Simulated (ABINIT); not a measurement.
# Excitons of GaAs (F-43m) on ever denser meshes, part 2 of 3

Aim: follow the lowest exciton of GaAs (F-43m) as the mesh is refined.

ABINIT 10.8.3; PBE and many-body steps on it, plane waves. Known limits of the many-body steps: not at the basis limit; screening runs away on this mesh; no spin-orbit coupling; coarse k mesh; bindings not settled in the k mesh.

So far. Step 5 (Excitons): The lowest state lies at 1.122 eV, 0.011 eV under the direct gap. Step 6 (Model screening): The lowest state lies at 1.127 eV, 0.006 eV under the direct gap.

**7. Empty states on the mesh, 6×6×6 mesh, 34 bands**

This step: DFT, PBE, plane waves, norm-conserving pseudopotentials.

File run.abi:

```
acell 3*1.0 Angstrom
rprim 
  0.000000000000 2.826850000000 2.826850000000
  2.826850000000 0.000000000000 2.826850000000
  2.826850000000 2.826850000000 0.000000000000
ntypat 2
znucl 31 33
natom 2
typat 1 2
xred 
  0.000000000000 0.000000000000 0.000000000000
  0.250000000000 0.250000000000 0.250000000000
pp_dirpath "pseudos"
pseudos "Ga.upf, As.upf"
ecut 45
ngkpt 6 6 6
nshiftk 1
shiftk 0 0 0
kptopt 1
chksymbreak 0
iscf -2
irdden 1
istwfk *1
nband 34
nbdbuf 4
tolwfr 1e-09
nstep 60
prtvol 0
indata_prefix "in"
outdata_prefix "out"
tmpdata_prefix "tmp"
```

Launch:

```bash
$ OMP_NUM_THREADS=1 mpirun -n 4 abinit run.abi > log
```

Numbers of over 12 decimals in the logs are rounded to 6 here.

The program printed:

```text
.Version 10.8.3 of ABINIT. v10.8.2 released Aug 2026.

 Symmetries : space group F-4 3 m (#216); Bravais cF (face-center cubic)
[... echo of the input left out ...]
== DATASET  1 ==================================================================
-   mpi_nproc: 4, omp_nthreads: 1 (-1 if OMP is not activated)

--- !DatasetInfo
iteration_state: {dtset: 1, }
dimensions: {natom: 2, nkpt: 16, mband: 34, nsppol: 1, nspinor: 1, nspden: 1, mpw: 4477, }
cutoff_energies: {ecut:  45.0, pawecutdg:  -1.0, }
[...]
-0.33402   -0.33402   -0.25960    0.20824    0.20824    0.20824    0.22690    0.34556
   0.34556    0.34556    0.48736    0.58188    0.58188    0.63342    0.63342    0.63342
   0.74324    1.15301
 prteigrs : prtvol=0 or 1, do not print more k-points.

== END DATASET(S) ==============================================================
================================================================================

 -outvars: echo values of variables after computation  --------
            nband          34
             nkpt          16
          spgroup         216
 [... the other variables as echoed above ...]

 Calculation completed.
```

Wall time 13 s (4 MPI ranks of Arm Neoverse V1, shared host); peak memory 0.3 GiB; 51 s of CPU time.

Numbers from this step:

| Quantity | Value |
| --- | --- |
| gap | 0.5078 eV |
| k of the valence top | 0, 0, 0 |
| k of the conduction bottom | 0, 0, 0 |
| least direct gap | 0.5078 eV |
| k points computed | 16 |
| lowest point of the top converged band, above the valence top | 10.84 eV |

On this mesh the gap is 0.508 eV.

**8. k mesh (6×6×6)**

This step: Bethe-Salpeter equation on PBE with a scissors shift, plane waves, norm-conserving pseudopotentials.

Edit run.abi of step 7 so:

```diff
@@ -20,10 +20,21 @@
 chksymbreak 0
-iscf -2
+istwfk *1
+occopt 1
+irdwfk 1
+optdriver 99
+bs_calctype 1
+mbpt_sciss 0.625 eV
+bs_loband 20
+nband 23
+bs_exchange_term 1
+bs_coulomb_term 21
+bs_coupling 0
+bs_algorithm 1
+bs_freq_mesh 0 4 0.05 eV
+zcut 0.1 eV
+ecuteps 3
+ecutwfn 22.5
+inclvkb 2
+mdf_epsinf 140.68
 irdden 1
-istwfk *1
-nband 34
-nbdbuf 4
-tolwfr 1e-09
-nstep 60
-prtvol 0
 indata_prefix "in"
```

The program printed:

```text
.Version 10.8.3 of ABINIT. v10.8.2 released Aug 2026.

 Symmetries : space group F-4 3 m (#216); Bravais cF (face-center cubic)
[... echo of the input left out ...]
== DATASET  1 ==================================================================
-   mpi_nproc: 4, omp_nthreads: 1 (-1 if OMP is not activated)

--- !DatasetInfo
iteration_state: {dtset: 1, }
dimensions: {natom: 2, nkpt: 16, mband: 23, nsppol: 1, nspinor: 1, nspden: 1, mpw: 1588, }
cutoff_energies: {ecut:  22.5, pawecutdg:  -1.0, }
electrons: {nelect:   4.40000000E+01, charge:   0.00000000E+00, occopt:   1.00000000E+00, tsmear:   1.00000000E-02, }

 Exciton: Calculation of dielectric properties by solving the Bethe-Salpeter equation
 in frequency domain and reciprocal space on a transitions basis set.
 Based on a program developed by L. Reining, V. Olevano, F. Sottile,
 S. Albrecht, and G. Onida. Incorporated in ABINIT by M. Giantomassi.

.Using double precision arithmetic ; gwpc =  8

[... cell and pseudopotentials left out ...]
--------------------------------------------------------------------------------

 ==== K-mesh for the wavefunctions ====
 Number of points in the irreducible wedge :    16
[... list of points left out ...]
 Together with 24 symmetry operations and time-reversal symmetry
 yields   216 points in the full Brillouin Zone.

 ==== Q-mesh for the screening function ====
 Number of points in the irreducible wedge :    16
[... list of points left out ...]
 Together with 24 symmetry operations and time-reversal symmetry
 yields   216 points in the full Brillouin Zone.

 vcoul_init : cutoff-mode = AUXILIARY_FUNCTION
 q-points for optical limit:   1
     1)      0.000010    0.000020    0.000030
 setmesh: FFT mesh size selected  =    24x   24x   24
[...]
q = (  0.850201  0.850201  0.000000) [r.l.u.]
 Number of electrons calculated from density =   43.3929; Expected =   44.0000
 average of density, n =  0.142326
 r_s =    1.1882
 omega_plasma =   36.3913 [eV]

. Writing resonant excitonic Hamiltonian on file out_BSR; file size=   0.00 [Gb].
 Direct diagonalization of the resonant excitonic Hamiltonian, Matrix size= 648
. Using LAPACK sequential version.
 Excitonic eigenvalues in eV up to n=   32
   1.12347   1.12347   1.12347   2.62052   2.62054   2.62054   2.62121   2.62121
   2.62121   2.62293   2.62293   2.62293   2.62309   2.62310   2.62358   2.62358
   2.62358   2.62821   2.62821   2.74896   2.74918   2.74919   2.74948   2.75108
   2.75114   2.75214   2.75216   2.75428   2.75431   2.75456   2.75457   2.75458

 First excitonic eigenvalue=    1.12 [eV]
 Last  excitonic eigenvalue=   10.79 [eV]

 GW  direct gap       1.13  0.00 [eV]
 EXC direct gap       1.12  0.00 [eV]
 EXC binding energy   0.01  0.00 [eV]

 Excitonic eigenvalues up to the GW energy gap [eV]
  1 (  1.12  0.00)
  2 (  1.12  0.00)
  3 (  1.12  0.00)

 Macroscopic dielectric function:
 omega [eV] <KS_RPA_nlf>  <GW_RPA_nlf>  <BSE>
   0.0000  52.5160   0.0000  29.6928   0.0000  30.1003   0.0000
   0.0500  52.8212   1.4472  29.7280   0.1453  30.1368   0.1504
   0.1000  53.7598   3.0490  29.8343   0.2938  30.2468   0.3042
[...]
0.4000  75.4637  44.7745  32.2166   1.4789  32.7165   1.5374
   0.4500  68.5424  73.3289  32.9940   1.7860  33.5242   1.8591

 Writing KS-RPA macroscopic dielectric function without local fields to file: out_RPA_NLF_MDF
 Writing GW-RPA macroscopic dielectric function without local fields to file: out_GW_NLF_MDF
 Writing EXC Macroscopic dielectric function to file: out_EXC_MDF

== END DATASET(S) ==============================================================
================================================================================

 -outvars: echo values of variables after computation  --------
           etotal      0.0000000000E+00
            nband          23
             nkpt          16
          spgroup         216
 [... the other variables as echoed above ...]

 Calculation completed.
```

Elapsed: 19 s, on 4 MPI ranks; peak memory 0.58 GiB; 74 s of CPU time.

Numbers from this step:

| Property | Result |
| --- | --- |
| direct gap of the transition levels | 1.133 eV |
| transitions in the window | 648 |
| first strong exciton (over a fiftieth of the strongest listed) | 1.123 eV |
| lowest state | 1.123 eV |
| binding of the lowest state below the direct gap | 0.009510 eV |
| Coulomb term of one mesh cell | 0.01360 eV |

The binding is 0.70 times the screened Coulomb term of one mesh cell (0.01 eV), so it is not shown settled.

The lowest state lies at 1.123 eV, 0.010 eV under the direct gap.

The window of bands is narrower than in the first exciton run, so this row is not like for like with it.

**9. Empty states on the mesh, 8×8×8 mesh, 34 bands**

This step: DFT, PBE, plane waves, norm-conserving pseudopotentials.

File run.abi:

```
acell 3*1.0 Angstrom
rprim 
  0.000000000000 2.826850000000 2.826850000000
  2.826850000000 0.000000000000 2.826850000000
  2.826850000000 2.826850000000 0.000000000000
ntypat 2
znucl 31 33
natom 2
typat 1 2
xred 
  0.000000000000 0.000000000000 0.000000000000
  0.250000000000 0.250000000000 0.250000000000
pp_dirpath "pseudos"
pseudos "Ga.upf, As.upf"
ecut 45
ngkpt 8 8 8
nshiftk 1
shiftk 0 0 0
kptopt 1
chksymbreak 0
iscf -2
irdden 1
istwfk *1
nband 34
nbdbuf 4
tolwfr 1e-09
nstep 60
prtvol 0
indata_prefix "in"
outdata_prefix "out"
tmpdata_prefix "tmp"
```

The program printed:

```text
.Version 10.8.3 of ABINIT. v10.8.2 released Aug 2026.

 Symmetries : space group F-4 3 m (#216); Bravais cF (face-center cubic)
[... echo of the input left out ...]
== DATASET  1 ==================================================================
-   mpi_nproc: 4, omp_nthreads: 1 (-1 if OMP is not activated)

--- !DatasetInfo
iteration_state: {dtset: 1, }
dimensions: {natom: 2, nkpt: 29, mband: 34, nsppol: 1, nspinor: 1, nspden: 1, mpw: 4477, }
cutoff_energies: {ecut:  45.0, pawecutdg:  -1.0, }
[...]
-0.33402   -0.33402   -0.25960    0.20824    0.20824    0.20824    0.22690    0.34556
   0.34556    0.34556    0.48736    0.58188    0.58188    0.63342    0.63342    0.63342
   0.74324    1.15301
 prteigrs : prtvol=0 or 1, do not print more k-points.

== END DATASET(S) ==============================================================
================================================================================

 -outvars: echo values of variables after computation  --------
            nband          34
             nkpt          29
          spgroup         216
 [... the other variables as echoed above ...]

 Calculation completed.
```

Wall time 22 s (4 MPI ranks); peak memory 0.33 GiB.

Numbers from this step:

```yaml
gap: 0.5078 eV
k_of_the_valence_top: 0, 0, 0
k_of_the_conduction_bottom: 0, 0, 0
least_direct_gap: 0.5078 eV
k_points_computed: 29
lowest_point_of_the_top_converged_band_above_the_valence_top: 10.91 eV
```

On this mesh the gap is 0.508 eV.

**10. k mesh (8×8×8)**

This step: Bethe-Salpeter equation on PBE with a scissors shift, plane waves, norm-conserving pseudopotentials.

Edit run.abi of step 9 so:

```diff
@@ -20,10 +20,21 @@
 chksymbreak 0
-iscf -2
+istwfk *1
+occopt 1
+irdwfk 1
+optdriver 99
+bs_calctype 1
+mbpt_sciss 0.625 eV
+bs_loband 20
+nband 23
+bs_exchange_term 1
+bs_coulomb_term 21
+bs_coupling 0
+bs_algorithm 1
+bs_freq_mesh 0 4 0.05 eV
+zcut 0.1 eV
+ecuteps 3
+ecutwfn 22.5
+inclvkb 2
+mdf_epsinf 140.68
 irdden 1
-istwfk *1
-nband 34
-nbdbuf 4
-tolwfr 1e-09
-nstep 60
-prtvol 0
 indata_prefix "in"
```

The program printed:

```text
.Version 10.8.3 of ABINIT. v10.8.2 released Aug 2026.

 Symmetries : space group F-4 3 m (#216); Bravais cF (face-center cubic)
[... echo of the input left out ...]
== DATASET  1 ==================================================================
-   mpi_nproc: 4, omp_nthreads: 1 (-1 if OMP is not activated)

--- !DatasetInfo
iteration_state: {dtset: 1, }
dimensions: {natom: 2, nkpt: 29, mband: 23, nsppol: 1, nspinor: 1, nspden: 1, mpw: 1588, }
cutoff_energies: {ecut:  22.5, pawecutdg:  -1.0, }
[...]
Writing KS-RPA macroscopic dielectric function without local fields to file: out_RPA_NLF_MDF
 Writing GW-RPA macroscopic dielectric function without local fields to file: out_GW_NLF_MDF
 Writing EXC Macroscopic dielectric function to file: out_EXC_MDF

== END DATASET(S) ==============================================================
================================================================================

 -outvars: echo values of variables after computation  --------
           etotal      0.0000000000E+00
            nband          23
             nkpt          29
          spgroup         216
 [... the other variables as echoed above ...]

 Calculation completed.
```

It took 84 s on 4 MPI ranks; peak memory 0.87 GiB; 5.6 min of CPU time.

Numbers from this step:

* direct gap of the transition levels: 1.133 eV
* transitions in the window: 1536
* first strong exciton (over a fiftieth of the strongest listed): 1.124 eV
* lowest state: 1.124 eV
* binding of the lowest state below the direct gap: 0.008650 eV
* Coulomb term of one mesh cell: 0.01020 eV

The binding is 0.85 times the screened Coulomb term of one mesh cell (0.01 eV), so it is not shown settled.

The lowest state lies at 1.124 eV, 0.009 eV under the direct gap.

Mean over the three Cartesian directions of q; broadening 0.1 eV; transition window only. Limits: finite bands, cutoff and mesh; no spin-orbit coupling; exciton not shown settled in the k mesh. Table of ε₂ by photon energy; read off at these points:

| photon energy (eV) | BSE | no electron-hole interaction | Kohn-Sham, no shift |
| --- | --- | --- | --- |
| 0.00 | 0 | 0 | 0 |
| 0.15 | 0.207 | 0.201 | 2.13 |
| 0.25 | 0.366 | 0.354 | 4.83 |
| 0.40 | 0.679 | 0.656 | 19.0 |
| 0.55 | 1.19 | 1.15 | 35.3 |
| 0.70 | 2.23 | 2.12 | 8.90 |
| 0.80 | 3.71 | 3.50 | 4.50 |
| 0.95 | 10.5 | 9.72 | 2.33 |
| 1.10 | 40.0 | 37.9 | 1.69 |
| 1.25 | 16.6 | 17.8 | 1.61 |
| 1.35 | 7.23 | 7.60 | 1.81 |
| 1.50 | 3.23 | 3.30 | 2.68 |
| 1.65 | 2.08 | 2.08 | 5.72 |
| 1.75 | 1.82 | 1.79 | 12.7 |
| 1.90 | 1.83 | 1.77 | 15.2 |
| 2.05 | 2.37 | 2.23 | 22.9 |
| 2.20 | 4.14 | 3.78 | 25.4 |
| 2.30 | 7.82 | 6.92 | 11.2 |
| 2.45 | 19.8 | 19.0 | 7.68 |
| 2.60 | 16.1 | 14.8 | 10.3 |
| 2.70 | 31.4 | 27.8 | 6.09 |
| 2.75 | 36.9 | 35.5 | 5.38 |
| 2.85 | 18.9 | 20.5 | 6.20 |
| 3.00 | 7.88 | 7.91 | 15.6 |
| 3.15 | 10.9 | 10.2 | 11.2 |
| 3.25 | 8.74 | 9.10 | 14.1 |
| 3.40 | 5.52 | 5.34 | 11.6 |
| 3.55 | 10.7 | 9.53 | 17.0 |
| 3.65 | 17.0 | 16.6 | 22.0 |
| 3.70 | 14.1 | 14.7 | 22.2 |
| 3.80 | 11.5 | 11.2 | 14.2 |
| 3.90 | 14.9 | 14.8 | 14.5 |
| 3.95 | 13.1 | 13.6 | 15.4 |

The window of bands is narrower than in the first exciton run, so this row is not like for like with it.

**11. Empty states on the mesh, 10×10×10 mesh, 34 bands**

This step: DFT, PBE, plane waves, norm-conserving pseudopotentials.

File run.abi:

```
acell 3*1.0 Angstrom
rprim 
  0.000000000000 2.826850000000 2.826850000000
  2.826850000000 0.000000000000 2.826850000000
  2.826850000000 2.826850000000 0.000000000000
ntypat 2
znucl 31 33
natom 2
typat 1 2
xred 
  0.000000000000 0.000000000000 0.000000000000
  0.250000000000 0.250000000000 0.250000000000
pp_dirpath "pseudos"
pseudos "Ga.upf, As.upf"
ecut 45
ngkpt 10 10 10
nshiftk 1
shiftk 0 0 0
kptopt 1
chksymbreak 0
iscf -2
irdden 1
istwfk *1
nband 34
nbdbuf 4
tolwfr 1e-09
nstep 60
prtvol 0
indata_prefix "in"
outdata_prefix "out"
tmpdata_prefix "tmp"
```

The program printed:

```text
.Version 10.8.3 of ABINIT. v10.8.2 released Aug 2026.

 Symmetries : space group F-4 3 m (#216); Bravais cF (face-center cubic)
[... echo of the input left out ...]
== DATASET  1 ==================================================================
-   mpi_nproc: 4, omp_nthreads: 1 (-1 if OMP is not activated)

--- !DatasetInfo
iteration_state: {dtset: 1, }
dimensions: {natom: 2, nkpt: 47, mband: 34, nsppol: 1, nspinor: 1, nspden: 1, mpw: 4477, }
cutoff_energies: {ecut:  45.0, pawecutdg:  -1.0, }
[...]
-0.33402   -0.33402   -0.25960    0.20824    0.20824    0.20824    0.22690    0.34556
   0.34556    0.34556    0.48736    0.58188    0.58188    0.63342    0.63342    0.63342
   0.74324    1.15301
 prteigrs : prtvol=0 or 1, do not print more k-points.

== END DATASET(S) ==============================================================
================================================================================

 -outvars: echo values of variables after computation  --------
            nband          34
             nkpt          47
          spgroup         216
 [... the other variables as echoed above ...]

 Calculation completed.
```

Elapsed: 32 s, on 4 MPI ranks; peak memory 0.37 GiB; 2.1 min of CPU time.

This step gave:

| Property | Result |
| --- | --- |
| gap | 0.5078 eV |
| k of the valence top | 0, 0, 0 |
| k of the conduction bottom | 0, 0, 0 |
| least direct gap | 0.5078 eV |
| k points computed | 47 |
| lowest point of the top converged band, above the valence top | 11.06 eV |

On this mesh the gap is 0.508 eV.

**12. k mesh (10×10×10)**

This step: Bethe-Salpeter equation on PBE with a scissors shift, plane waves, norm-conserving pseudopotentials.

Edit run.abi of step 11 so:

```diff
@@ -20,10 +20,21 @@
 chksymbreak 0
-iscf -2
+istwfk *1
+occopt 1
+irdwfk 1
+optdriver 99
+bs_calctype 1
+mbpt_sciss 0.625 eV
+bs_loband 20
+nband 23
+bs_exchange_term 1
+bs_coulomb_term 21
+bs_coupling 0
+bs_algorithm 1
+bs_freq_mesh 0 4 0.05 eV
+zcut 0.1 eV
+ecuteps 3
+ecutwfn 22.5
+inclvkb 2
+mdf_epsinf 140.68
 irdden 1
-istwfk *1
-nband 34
-nbdbuf 4
-tolwfr 1e-09
-nstep 60
-prtvol 0
 indata_prefix "in"
```

The program printed:

```text
.Version 10.8.3 of ABINIT. v10.8.2 released Aug 2026.

 Symmetries : space group F-4 3 m (#216); Bravais cF (face-center cubic)
[... echo of the input left out ...]
== DATASET  1 ==================================================================
-   mpi_nproc: 4, omp_nthreads: 1 (-1 if OMP is not activated)

--- !DatasetInfo
iteration_state: {dtset: 1, }
dimensions: {natom: 2, nkpt: 47, mband: 23, nsppol: 1, nspinor: 1, nspden: 1, mpw: 1588, }
cutoff_energies: {ecut:  22.5, pawecutdg:  -1.0, }
[...]
Writing KS-RPA macroscopic dielectric function without local fields to file: out_RPA_NLF_MDF
 Writing GW-RPA macroscopic dielectric function without local fields to file: out_GW_NLF_MDF
 Writing EXC Macroscopic dielectric function to file: out_EXC_MDF

== END DATASET(S) ==============================================================
================================================================================

 -outvars: echo values of variables after computation  --------
           etotal      0.0000000000E+00
            nband          23
             nkpt          47
          spgroup         216
 [... the other variables as echoed above ...]

 Calculation completed.
```

Elapsed: 5.9 min, on 4 MPI ranks; peak memory 1.3 GiB; 23 min of CPU time.

This step gave:

```yaml
direct_gap_of_the_transition_levels: 1.133 eV
transitions_in_the_window: 3000
first_strong_exciton_over_a_fiftieth_of_the_strongest_listed: 1.125 eV
lowest_state: 1.125 eV
binding_of_the_lowest_state_below_the_direct_gap: 0.007490 eV
coulomb_term_of_one_mesh_cell: 0.008162 eV
```

The binding is 0.92 times the screened Coulomb term of one mesh cell (0.01 eV), so it is not shown settled.

The lowest state lies at 1.125 eV, 0.007 eV under the direct gap.

The window of bands is narrower than in the first exciton run, so this row is not like for like with it.

**13. Empty states on the mesh, 12×12×12 mesh, 34 bands**

This step: DFT, PBE, plane waves, norm-conserving pseudopotentials.

File run.abi:

```
acell 3*1.0 Angstrom
rprim 
  0.000000000000 2.826850000000 2.826850000000
  2.826850000000 0.000000000000 2.826850000000
  2.826850000000 2.826850000000 0.000000000000
ntypat 2
znucl 31 33
natom 2
typat 1 2
xred 
  0.000000000000 0.000000000000 0.000000000000
  0.250000000000 0.250000000000 0.250000000000
pp_dirpath "pseudos"
pseudos "Ga.upf, As.upf"
ecut 45
ngkpt 12 12 12
nshiftk 1
shiftk 0 0 0
kptopt 1
chksymbreak 0
iscf -2
irdden 1
istwfk *1
nband 34
nbdbuf 4
tolwfr 1e-09
nstep 60
prtvol 0
indata_prefix "in"
outdata_prefix "out"
tmpdata_prefix "tmp"
```

The program printed:

```text
.Version 10.8.3 of ABINIT. v10.8.2 released Aug 2026.

 Symmetries : space group F-4 3 m (#216); Bravais cF (face-center cubic)
[... echo of the input left out ...]
== DATASET  1 ==================================================================
-   mpi_nproc: 4, omp_nthreads: 1 (-1 if OMP is not activated)

--- !DatasetInfo
iteration_state: {dtset: 1, }
dimensions: {natom: 2, nkpt: 72, mband: 34, nsppol: 1, nspinor: 1, nspden: 1, mpw: 4477, }
cutoff_energies: {ecut:  45.0, pawecutdg:  -1.0, }
[...]
-0.33402   -0.33402   -0.25960    0.20824    0.20824    0.20824    0.22690    0.34556
   0.34556    0.34556    0.48736    0.58188    0.58188    0.63342    0.63342    0.63342
   0.74324    1.15301
 prteigrs : prtvol=0 or 1, do not print more k-points.

== END DATASET(S) ==============================================================
================================================================================

 -outvars: echo values of variables after computation  --------
            nband          34
             nkpt          72
          spgroup         216
 [... the other variables as echoed above ...]

 Calculation completed.
```

Elapsed: 46 s, on 4 MPI ranks; peak memory 0.43 GiB; 3.1 min of CPU time.

This step gave:

```yaml
gap: 0.5078 eV
k_of_the_valence_top: 0, 0, 0
k_of_the_conduction_bottom: 0, 0, 0
least_direct_gap: 0.5078 eV
k_points_computed: 72
lowest_point_of_the_top_converged_band_above_the_valence_top: 10.84 eV
```

On this mesh the gap is 0.508 eV.

(Part 2 of 3 ends here.)

[Paths, hosts, dates, memory and timing lines, banners, echoed tables and standing remarks are left out of the program output.]

[Logs are printed without paths, hosts, clocks, repeated set-up lines and the standing remarks that a program may print on its own settings, such as how far it seeks lower states.]

[Runs of the session that timed out or met a known fault of the program may be left out.]

[Hosts, paths, dates, database ids (printed as entryN), source tags and the programs' standing remarks are cut or masked in the printed files.]

[G0W0 gaps are taken among the corrected bands and points alone; a level outside them can change the order at an edge.]

[Where the unnamed code stands beside ABINIT at settings called matched, ABINIT's density can come from a denser mesh and the files from another edition; pairs whose starting gaps differed by over 0.03 eV were left out, so agreement reads better than it is.]
